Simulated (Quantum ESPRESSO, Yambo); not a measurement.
A series of runs on V2O5 (Pmmn).

It takes space group Pmmn (No. 59, orthorhombic). Conventional cell: a = 3.564 Å, b = 11.512 Å, c = 4.368 Å, α = 90.00°, β = 90.00°, γ = 90.00°. Nearest to V lie 5 O at 1.58 to 2.02 Å. O has 1 V at 1.58 Å nearest. Nearest to O lie 3 V at 1.88 to 2.02 Å. Nearest to O lie 2 V at 1.78 Å. Farther neighbours and most contacts between anions are not listed.

```cif
data_structure
_symmetry_space_group_name_H-M 'P 1'
_symmetry_Int_Tables_number 1
_cell_length_a 3.5640
_cell_length_b 11.5120
_cell_length_c 4.3680
_cell_angle_alpha 90.000
_cell_angle_beta 90.000
_cell_angle_gamma 90.000
_cell_volume 179.21
loop_
_atom_site_label
_atom_site_type_symbol
_atom_site_fract_x
_atom_site_fract_y
_atom_site_fract_z
_atom_site_occupancy
V1 V 0.00000 0.85118 0.10830 1
V2 V 0.00000 0.14882 0.10830 1
V3 V 0.50000 0.35118 0.89170 1
V4 V 0.50000 0.64882 0.89170 1
O5 O 0.00000 0.85430 0.46900 1
O6 O 0.00000 0.14570 0.46900 1
O7 O 0.50000 0.35430 0.53100 1
O8 O 0.50000 0.64570 0.53100 1
O9 O 0.00000 0.68110 0.99700 1
O10 O 0.00000 0.31890 0.99700 1
O11 O 0.50000 0.18110 0.00300 1
O12 O 0.50000 0.81890 0.00300 1
O13 O 0.00000 0.00000 0.99900 1
O14 O 0.50000 0.50000 0.00100 1
```

The cell and positions come from the Crystallography Open Database and are kept as given unless a step says otherwise.

G0W0 on LDA (4×1×4 mesh, Godby-Needs plasmon pole) with the screening cutoff raised and the other setting held. Program: Yambo 5.3.0.

```tsv
run	1000 × cutoff^(−3/2) (eV^(−3/2))	G0W0 gap (eV)
143 bands, screening to 122.5 eV	0.7376	3.634
143 bands, screening to 47.6 eV	3.045	3.839
143 bands, screening to 27.2 eV	7.049	4.665
```

Q: Fit the values against 1000 × cutoff^(−3/2) by a straight line and predict the withheld run, 143 bands, screening to 95.2 eV (1000 × cutoff^(−3/2) = 1.077). How good is the prediction?

Least squares: the means are x = 3.611 and y = 4.046 eV; Σ(x − x̄)(y − ȳ) = 3.43 and Σ(x − x̄)² = 20.4, so the slope is 0.1681.

G0W0: 3.439 +0.1681 x eV, with an r.m.s. residual of 0.080 eV. It predicts 3.620 eV; the run gave 3.637 eV, a miss of +0.017 eV, 2 % of the range of the series. The miss is well under the scatter of the fit, which is partly luck.

With all rows in place the slope between neighbours lies between +0.007708 and +0.2064, so the series is no line and its intercept is not to be trusted; the two rows nearest to it give 3.629 eV.

Bands and cutoff are coupled, so one setting never gives the basis limit.

Limits: not at the basis limit; no spin polarisation; coarse k mesh.

Wall times in the study that this comes from, which may hold more runs than are used here (LDA, V2O5, 14 atoms, cutoff 76 Ry), on shared hosts:

| program | run | k-mesh | bands | hardware | wall time |
| --- | --- | --- | --- | --- | --- |
| Quantum ESPRESSO's pw.x | SCF | 6×2×6 | – | 8 MPI ranks of AMD EPYC 7R43 (Zen 3) | 2.8 min |
| Quantum ESPRESSO's pw.x | states at fixed density | 4×1×4 | 403 | 8 MPI ranks of AMD EPYC 7R43 (Zen 3) | 1.8 min |

Each time is that of one step. Some steps read the files of earlier runs, which need not all be listed here.

[Paths, hosts, dates, memory and timing lines, banners, echoed tables and standing remarks are left out of the program output.]

[Logs are printed without paths, hosts, clocks, repeated set-up lines and the standing remarks that a program may print on its own settings, such as how far it seeks lower states.]

[Runs of the session that timed out or met a known fault of the program may be left out.]

[Hosts, paths, dates, database ids (printed as entryN), source tags and the programs' standing remarks are cut or masked in the printed files.]

[This study's Quantum ESPRESSO runs used version 7.5.]
